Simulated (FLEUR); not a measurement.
# FeCo (Wairauite): cost and accuracy of the functional

Aim: see how far the moments and order energies of FeCo (Wairauite) move with the functional, and what each set costs.

Main program and level: FLEUR MaX-R8.1; several functionals; all-electron FLAPW, Dirac cores, scalar-relativistic bands.

**1. The starting structure**

The structure is cubic, space group Pm-3m (No. 221). The conventional cell has a = 2.857 Å, b = 2.857 Å, c = 2.857 Å, α = 90.00°, β = 90.00°, γ = 90.00°. Nearest to Fe lie 8 Co at 2.47 Å. Nearest to Co lie 8 Fe at 2.47 Å. Farther neighbours are not listed.

Structure file:

```cif
data_structure
_symmetry_space_group_name_H-M 'P 1'
_symmetry_Int_Tables_number 1
_cell_length_a 2.8570
_cell_length_b 2.8570
_cell_length_c 2.8570
_cell_angle_alpha 90.000
_cell_angle_beta 90.000
_cell_angle_gamma 90.000
_cell_volume 23.32
loop_
_atom_site_label
_atom_site_type_symbol
_atom_site_fract_x
_atom_site_fract_y
_atom_site_fract_z
_atom_site_occupancy
Fe1 Fe 0.50000 0.50000 0.50000 1
Co2 Co 0.00000 0.00000 0.00000 1
```

**2. Set 1 (LDA (VWN)), start ferro ++**

Each set takes another functional on the same cell and mesh.

inpgen writes inp.xml from crystal.txt; cutoffs, mixing, functional, smearing and local orbitals are then set in the file. The k list default-1 (kpts.xml, not shown) is a Γ-centred 10×10×10 mesh; where the ranks do not divide the number of points, some are split in two of half the weight.

The input, inp.xml:

```
<?xml version="1.0" encoding="UTF-8" standalone="no"?>
<fleurInput fleurInputVersion="0.39">
   <comment>
      FeCo
   </comment>
   <calculationSetup>
      <cutoffs Kmax="3.6" Gmax="10.8" GmaxXC="10.8" numbands="0"/>
      <scfLoop itmax="90" minDistance="0.00002" maxIterBroyd="15" imix="Anderson" alpha="0.05" precondParam="0.0" spinf="2.0" sdNocoIR="T"/>
      <coreElectrons ctail="T" frcor="F" kcrel="0" coretail_lmax="0"/>
      <xcFunctional name="vwn" relativisticCorrections="F"/>
      <magnetism jspins="2"/>
      <soc l_soc="F" theta="0.0" phi="0.0" spav="F"/>
      <expertModes spex="0" secvar="F"/>
      <geometryOptimization l_f="F" forcealpha="1.0" forcemix="BFGS" epsdisp="0.00001" epsforce="0.00001"/>
      <ldaU l_linMix="F" mixParam="0.05" spinf="1.0"/>
   </calculationSetup>
   <cell>
      <bzIntegration valenceElectrons="33.0" mode="hist" fermiSmearingEnergy="0.00183747">
         <kPointListSelection listName="default-1"/>
         <xi:include xmlns:xi="http://www.w3.org/2001/XInclude" href="kpts.xml"> </xi:include>
      </bzIntegration>
      <xi:include xmlns:xi="http://www.w3.org/2001/XInclude" href="sym.xml"> </xi:include>
      <bulkLattice scale="1.0">
         <bravaisMatrix>
            <row-1>    5.3989475379821998     0.0000000000000000     0.0000000000000000</row-1>
            <row-2>    0.0000000000000000     5.3989475379821998     0.0000000000000000</row-2>
            <row-3>    0.0000000000000000     0.0000000000000000     5.3989475379821998</row-3>
         </bravaisMatrix>
      </bulkLattice>
   </cell>
   <atomSpecies>
      <species name="Iron (Fe) 2.801" element="Fe" atomicNumber="26">
         <mtSphere radius="2.28" gridPoints="753" logIncrement="0.016"/>
         <atomicCutoffs lmax="8" lnonsphr="6"/>
         <electronConfig flipSpins="F">
            <coreConfig>(1s1/2) (2s1/2) (2p1/2) (2p3/2)</coreConfig>
            <valenceConfig>(3s1/2) (3p1/2) (3p3/2) (4s1/2) (3d3/2) (3d5/2)</valenceConfig>
            <stateOccupation state="(3d3/2)" spinUp="1.4005" spinDown="0.9995"/>
            <stateOccupation state="(3d5/2)" spinUp="3.0" spinDown="0.6"/>
         </electronConfig>
         <energyParameters s="4" p="4" d="3" f="4"/>
         <lo type="SCLO" l="0" n="3" eDeriv="0"/>
         <lo type="SCLO" l="1" n="3" eDeriv="0"/>
      </species>
      <species name="Cobalt (Co2.000" element="Co" atomicNumber="27">
         <mtSphere radius="2.28" gridPoints="753" logIncrement="0.016"/>
         <atomicCutoffs lmax="8" lnonsphr="6"/>
         <electronConfig flipSpins="F">
            <coreConfig>(1s1/2) (2s1/2) (2p1/2) (2p3/2)</coreConfig>
            <valenceConfig>(3s1/2) (3p1/2) (3p3/2) (4s1/2) (3d3/2) (3d5/2)</valenceConfig>
            <stateOccupation state="(3d3/2)" spinUp="1.5" spinDown="1.3"/>
            <stateOccupation state="(3d5/2)" spinUp="3.0" spinDown="1.2"/>
         </electronConfig>
         <energyParameters s="4" p="4" d="3" f="4"/>
         <lo type="SCLO" l="0" n="3" eDeriv="0"/>
         <lo type="SCLO" l="1" n="3" eDeriv="0"/>
      </species>
   </atomSpecies>
   <atomGroups>
      <atomGroup species="Iron (Fe) 2.801">
         <relPos label="                   1">1.000/2.000 1.000/2.000 1.000/2.000</relPos>
         <force calculate="T" relaxXYZ="TTT"/>
      </atomGroup>
      <atomGroup species="Cobalt (Co2.000">
         <relPos label="                   2">.0000000000 .0000000000 .0000000000</relPos>
         <force calculate="T" relaxXYZ="TTT"/>
      </atomGroup>
   </atomGroups>
   <output dos="F" band="F" slice="F">
      <bandDOS minEnergy="-.5*Htr" maxEnergy="0.5*Htr" sigma="0.015" storeEVData="T"/>
      <plotting iplot="0" polar="F">
         <plot TwoD="T" vec1="  1.0  0.0  0.0" vec2="  0.0  1.0  0.0" vec3="  0.0  0.0  1.0" zero="  0.0  0.0  0.0" file="plot"/>
      </plotting>
      <moessbauerParams electricFieldGradient="F" isomerShift="F" coreHyperfine="F" valenceHyperfine="F"/>
   </output>
</fleurInput>
```

The input, crystal.txt:

```
FeCo
&input film=F cartesian=F /
2.85700000000  0.00000000000  0.00000000000
0.00000000000  2.85700000000  0.00000000000
0.00000000000  0.00000000000  2.85700000000
1.8897261246
1.0 1.0 1.0

2
26 0.50000000000  0.50000000000  0.50000000000 : 2.801
27 0.00000000000  0.00000000000  0.00000000000 : 2.000

&kpt div1=10 div2=10 div3=10 gamma=T /
```

The run is started by

```bash
> OMP_NUM_THREADS=1 inpgen -f crystal.txt > inpgen.log  # inp.xml is then edited as shown
> OMP_NUM_THREADS=1 mpirun -n 4 fleur_MPI > fleur.log
```

Output:

```text
Welcome to FLEUR        (www.flapw.de)
      MaX-Release 8.1          (www.max-centre.eu)

 ========== k-point set info ==========
 Selected k-point list: default-1
 k-point list type: mesh
 10 x 10 x 10
 Number of k points: 56

 ------------Calculation Setup---------------------------
 Number of MPI-tasks      :            4
 Number of PE/node        :            4
 Number of OMP-threads    :            1
 k-points in parallel     :            4
 pe's per k-point         :            1
 No of k-point loops      :           14
 Eigenvalue solver        :       lapack
 Number of basis functions:          148
 Approximate size of matrices (H+S) per k-point:         0.000 GB
 --------------------------------------------------------
 Iteration:     1   Distance:      15.89506273 me/bohr^3
 Iteration:     2   Distance:      11.17042988 me/bohr^3
 Iteration:     3   Distance:      10.44892263 me/bohr^3
 Iteration:     4   Distance:       7.07853403 me/bohr^3
 Iteration:     5   Distance:       2.81644681 me/bohr^3
 Iteration:     6   Distance:       0.93245281 me/bohr^3
 Iteration:     7   Distance:       1.13867836 me/bohr^3
 Iteration:     8   Distance:       0.48762344 me/bohr^3
 Iteration:     9   Distance:       0.15031094 me/bohr^3
 Iteration:    10   Distance:       0.11236901 me/bohr^3
 Iteration:    11   Distance:       0.01744075 me/bohr^3
 Iteration:    12   Distance:       0.00751010 me/bohr^3
 Iteration:    13   Distance:       0.00443305 me/bohr^3
 Iteration:    14   Distance:       0.00509057 me/bohr^3
 Iteration:    15   Distance:       0.00027633 me/bohr^3
 Iteration:    16   Distance:       0.00028488 me/bohr^3
 Iteration:    17   Distance:       0.00027352 me/bohr^3
 Iteration:    18   Distance:       0.00013933 me/bohr^3
 Iteration:    19   Distance:       0.00002605 me/bohr^3
 Iteration:    20   Distance:       0.00000678 me/bohr^3

 ********************************************************************
 Run finished successfully
 Stop message:
   all done
 ********************************************************************

--- out.xml (last complete iteration) ---
<iteration numberForCurrentRun="   20" overallNumber="   20">
         [... left out ...]
         <bandgap value="0.0042425373" units="eV"/>
         <sumValenceSingleParticleEnergies value="-28.3838768385" units="Htr"/>
         <FermiEnergy value="0.3374125267" units="Htr"/>
         <valenceDensity>
            <mtCharges spin="1">
               <mtCharge atomType="1" total="8.7885376" s="1.1919457" p="3.1729661" d="4.4063073" f="0.0130943"/>
               <mtCharge atomType="2" total="8.8920688" s="1.2086795" p="3.1848454" d="4.4803899" f="0.0136271"/>
            </mtCharges>
            <mtCharges spin="2">
               <mtCharge atomType="1" total="6.0102517" s="1.1871055" p="3.1902457" d="1.6180114" f="0.0120653"/>
               <mtCharge atomType="2" total="7.1035192" s="1.2122752" p="3.2093017" d="2.6704670" f="0.0092409"/>
            </mtCharges>
            <spinDependentCharge spin="1" total="18.7542445" interstitial="1.0736380" mtSpheres="17.6806065"/>
            <spinDependentCharge spin="2" total="14.2457555" interstitial="1.1319846" mtSpheres="13.1137709"/>
            <totalCharge value="33.0000000000"/>
         </valenceDensity>
         [... left out ...]
         <magneticMomentsInMTSpheres units="muBohr">
            <globalMagMoment atomType="1" vec="0.00000   0.00000   2.77829"/>
            <localMagMoment atomType="1" vec="0.00000   0.00000   2.77829"/>
            <globalMagMoment atomType="2" vec="0.00000   0.00000   1.78855"/>
            <localMagMoment atomType="2" vec="0.00000   0.00000   1.78855"/>
         </magneticMomentsInMTSpheres>
         [... left out ...]
         <totalEnergy value="    -2661.7453752840" units="Htr">
            <sumOfEigenvalues value="    -1535.8604546643">
               <coreElectrons value="-1507.4765778257"/>
               <valenceElectrons value="-28.3838768385"/>
            </sumOfEigenvalues>
            <densityCoulombPotentialIntegral value="-4087.1918343444"/>
            <densityEffectivePotentialIntegral value="-4234.1344407497"/>
            <chargeDenXCDenIntegral value="-111.0071842487"/>
            <FockExchangeEnergyValence value="0.0000000000"/>
            <FockExchangeEnergyCore value="0.0000000000"/>
         [... left out ...]
            <tkbTimesEntropy value="0.0004750018"/>
            <freeEnergy value="-2661.7458502858"/>
            <extrapolationTo0K value="-2661.7456127849"/>
         </totalEnergy>
         <densityConvergence units="me/bohr^3">
            <chargeDensity spin="1" distance="0.0000049080"/>
            <chargeDensity spin="2" distance="0.0000044382"/>
            <overallChargeDensity distance="0.0000067755"/>
            <spinDensity distance="0.0000064547"/>
         </densityConvergence>
      </iteration>
```

The job ended after 7.9 s (4 MPI ranks of Intel Xeon Platinum 8488C (Sapphire Rapids), shared host; peak memory 0.2 GiB).

Read from the output:

| Item | Value |
| --- | --- |
| free energy | -72429.7944 eV |
| program's band gap on this mesh (in a metal only a level spacing) | 0.004243 eV |
| magnetization | 4.508 μB |
| final state | ferromagnetic |
| largest moment | 2.778 μB |

After 20 cycles the largest moment stands at 2.78 μB.

**3. Set 1 (LDA (VWN)), start antiferro q=(0,1/2,1/2) +-+-**

The second start gives the energy difference between the two end states, the quantity that is followed from set to set. Its q is in fractions of the primitive cell's reciprocal vectors.

The k list default-1 (kpts.xml, not shown) is a Γ-centred 10×5×10 mesh.

Edit inp.xml of step 2 so:

```diff
@@ -17,3 +17,3 @@
    <cell>
-      <bzIntegration valenceElectrons="33.0" mode="hist" fermiSmearingEnergy="0.00183747">
+      <bzIntegration valenceElectrons="66.0" mode="hist" fermiSmearingEnergy="0.00183747">
          <kPointListSelection listName="default-1"/>
@@ -25,4 +25,4 @@
             <row-1>    5.3989475379821998     0.0000000000000000     0.0000000000000000</row-1>
-            <row-2>    0.0000000000000000     5.3989475379821998     0.0000000000000000</row-2>
-            <row-3>    0.0000000000000000     0.0000000000000000     5.3989475379821998</row-3>
+            <row-2>    0.0000000000000000    10.7978950759643997     0.0000000000000000</row-2>
+            <row-3>    0.0000000000000000     5.3989475379821998     5.3989475379821998</row-3>
          </bravaisMatrix>
@@ -39,2 +39,15 @@
             <stateOccupation state="(3d5/2)" spinUp="3.0" spinDown="0.6"/>
+         </electronConfig>
+         <energyParameters s="4" p="4" d="3" f="4"/>
+         <lo type="SCLO" l="0" n="3" eDeriv="0"/>
+         <lo type="SCLO" l="1" n="3" eDeriv="0"/>
+      </species>
+      <species name="Iron (Fe) -2.801" element="Fe" atomicNumber="26">
+         <mtSphere radius="2.28" gridPoints="753" logIncrement="0.016"/>
+         <atomicCutoffs lmax="8" lnonsphr="6"/>
+         <electronConfig flipSpins="F">
+            <coreConfig>(1s1/2) (2s1/2) (2p1/2) (2p3/2)</coreConfig>
+            <valenceConfig>(3s1/2) (3p1/2) (3p3/2) (4s1/2) (3d3/2) (3d5/2)</valenceConfig>
+            <stateOccupation state="(3d3/2)" spinUp="0.9995" spinDown="1.4005"/>
+            <stateOccupation state="(3d5/2)" spinUp="0.6" spinDown="3.0"/>
          </electronConfig>
@@ -57,2 +70,15 @@
       </species>
+      <species name="Cobalt (Co-2.000" element="Co" atomicNumber="27">
+         <mtSphere radius="2.28" gridPoints="753" logIncrement="0.016"/>
+         <atomicCutoffs lmax="8" lnonsphr="6"/>
+         <electronConfig flipSpins="F">
+            <coreConfig>(1s1/2) (2s1/2) (2p1/2) (2p3/2)</coreConfig>
+            <valenceConfig>(3s1/2) (3p1/2) (3p3/2) (4s1/2) (3d3/2) (3d5/2)</valenceConfig>
+            <stateOccupation state="(3d3/2)" spinUp="1.3" spinDown="1.5"/>
+            <stateOccupation state="(3d5/2)" spinUp="1.2" spinDown="3.0"/>
+         </electronConfig>
+         <energyParameters s="4" p="4" d="3" f="4"/>
+         <lo type="SCLO" l="0" n="3" eDeriv="0"/>
+         <lo type="SCLO" l="1" n="3" eDeriv="0"/>
+      </species>
    </atomSpecies>
@@ -60,3 +86,7 @@
       <atomGroup species="Iron (Fe) 2.801">
-         <relPos label="                   1">1.000/2.000 1.000/2.000 1.000/2.000</relPos>
+         <relPos label="                   1">1.000/2.000 .0000000000 1.000/2.000</relPos>
+         <force calculate="T" relaxXYZ="TTT"/>
+      </atomGroup>
+      <atomGroup species="Iron (Fe) -2.801">
+         <relPos label="                   2">1.000/2.000 1.000/2.000 1.000/2.000</relPos>
          <force calculate="T" relaxXYZ="TTT"/>
@@ -64,3 +94,7 @@
       <atomGroup species="Cobalt (Co2.000">
-         <relPos label="                   2">.0000000000 .0000000000 .0000000000</relPos>
+         <relPos label="                   3">.0000000000 .0000000000 .0000000000</relPos>
+         <force calculate="T" relaxXYZ="TTT"/>
+      </atomGroup>
+      <atomGroup species="Cobalt (Co-2.000">
+         <relPos label="                   4">.0000000000 1.000/2.000 .0000000000</relPos>
          <force calculate="T" relaxXYZ="TTT"/>
```

The input, crystal.txt:

```
FeCo
&input film=F cartesian=F /
2.85700000000  0.00000000000  0.00000000000
0.00000000000  5.71400000000  0.00000000000
0.00000000000  2.85700000000  2.85700000000
1.8897261246
1.0 1.0 1.0

4
26 0.50000000000  0.00000000000  0.50000000000 : 2.801
26 0.50000000000  0.50000000000  0.50000000000 : -2.801
27 0.00000000000  0.00000000000  0.00000000000 : 2.000
27 0.00000000000  0.50000000000  0.00000000000 : -2.000

&kpt div1=10 div2=5 div3=10 gamma=T /
```

Output:

```text
[banner, memory and clock lines left out]
Welcome to FLEUR        (www.flapw.de)
      MaX-Release 8.1          (www.max-centre.eu)

 ========== k-point set info ==========
 Selected k-point list: default-1
 k-point list type: mesh
 10 x 5 x 10
 Number of k points: 156

 [... set-up left out ...]
 Iteration:     1   Distance:      22.16595979 me/bohr^3
 Iteration:     2   Distance:      14.35439673 me/bohr^3
 Iteration:     3   Distance:      14.44366825 me/bohr^3
 Iteration:     4   Distance:      10.52657278 me/bohr^3
 Iteration:     5   Distance:      10.76675913 me/bohr^3
 Iteration:     6   Distance:       4.33623371 me/bohr^3
 Iteration:     7   Distance:       4.36081764 me/bohr^3
 Iteration:     8   Distance:       2.55486826 me/bohr^3
[... lines left out ...]
[... 32 iterations left out ...]
[... lines left out ...]
 Iteration:    47   Distance:       0.00004976 me/bohr^3
 Iteration:    48   Distance:       0.00003680 me/bohr^3
 Iteration:    49   Distance:       0.00003620 me/bohr^3
 Iteration:    50   Distance:       0.00003289 me/bohr^3
 Iteration:    51   Distance:       0.00002538 me/bohr^3
 Iteration:    52   Distance:       0.00001754 me/bohr^3

 ********************************************************************
 Run finished successfully
 Stop message:
   all done
 ********************************************************************

--- out.xml (last complete iteration) ---
<iteration numberForCurrentRun="   52" overallNumber="   52">
         [... left out ...]
         <bandgap value="0.0000001185" units="eV"/>
         <sumValenceSingleParticleEnergies value="-56.6629211561" units="Htr"/>
         <FermiEnergy value="0.3299904965" units="Htr"/>
         [... left out ...]
         <magneticMomentsInMTSpheres units="muBohr">
            <globalMagMoment atomType="1" vec="0.00000   0.00000   2.67181"/>
            <globalMagMoment atomType="2" vec="0.00000   0.00000  -2.67181"/>
            <globalMagMoment atomType="3" vec="0.00000   0.00000   0.58987"/>
            <globalMagMoment atomType="4" vec="0.00000   0.00000  -0.58987"/>
         </magneticMomentsInMTSpheres>
         [... left out ...]
         <totalEnergy value="    -5323.4540244684" units="Htr">
            <sumOfEigenvalues value="    -3071.6735791781">
               <coreElectrons value="-3015.0106580221"/>
               <valenceElectrons value="-56.6629211561"/>
            </sumOfEigenvalues>
         [... left out ...]
            <freeEnergy value="-5323.4559422833"/>
            <extrapolationTo0K value="-5323.4549833759"/>
         </totalEnergy>
         <densityConvergence units="me/bohr^3">
            <chargeDensity spin="1" distance="0.0000084493"/>
            <chargeDensity spin="2" distance="0.0000110063"/>
            <overallChargeDensity distance="0.0000087931"/>
            <spinDensity distance="0.0000175424"/>
         </densityConvergence>
      </iteration>
```

It took 3 min on 4 MPI ranks; peak memory 0.37 GiB.

Spin moment in the muffin-tin sphere by atom:

| atom | spin moment in the muffin-tin sphere (μB) |
| --- | --- |
| Fe1 | 2.67 |
| Fe2 | -2.67 |
| Co3 | 0.59 |
| Co4 | -0.59 |

Numbers from this step:

| Item | Value |
| --- | --- |
| free energy | -144858.6158 eV |
| program's band gap on this mesh (in a metal only a level spacing) | 1.18e-7 eV |
| magnetization | 0 μB |
| final state | antiferromagnetic |

This start lies +243.3 meV a seeded atom from the first; its largest moment is 2.67 μB.

(Part 1 of 5 ends here.)

[Logs and program files are shortened in this print: banners, set-up blocks, solver, clock and traceback lines can be left out without a mark of their own.]

[Logs are printed without paths, hosts, clocks, repeated set-up lines and the standing remarks that a program may print on its own settings, such as how far it seeks lower states.]

[Hosts, paths, dates, database ids (printed as entryN), source tags and the programs' standing remarks are cut or masked in the printed files.]

[Where a cell is said to come from a database of computed structures, the database is the Materials Project.]
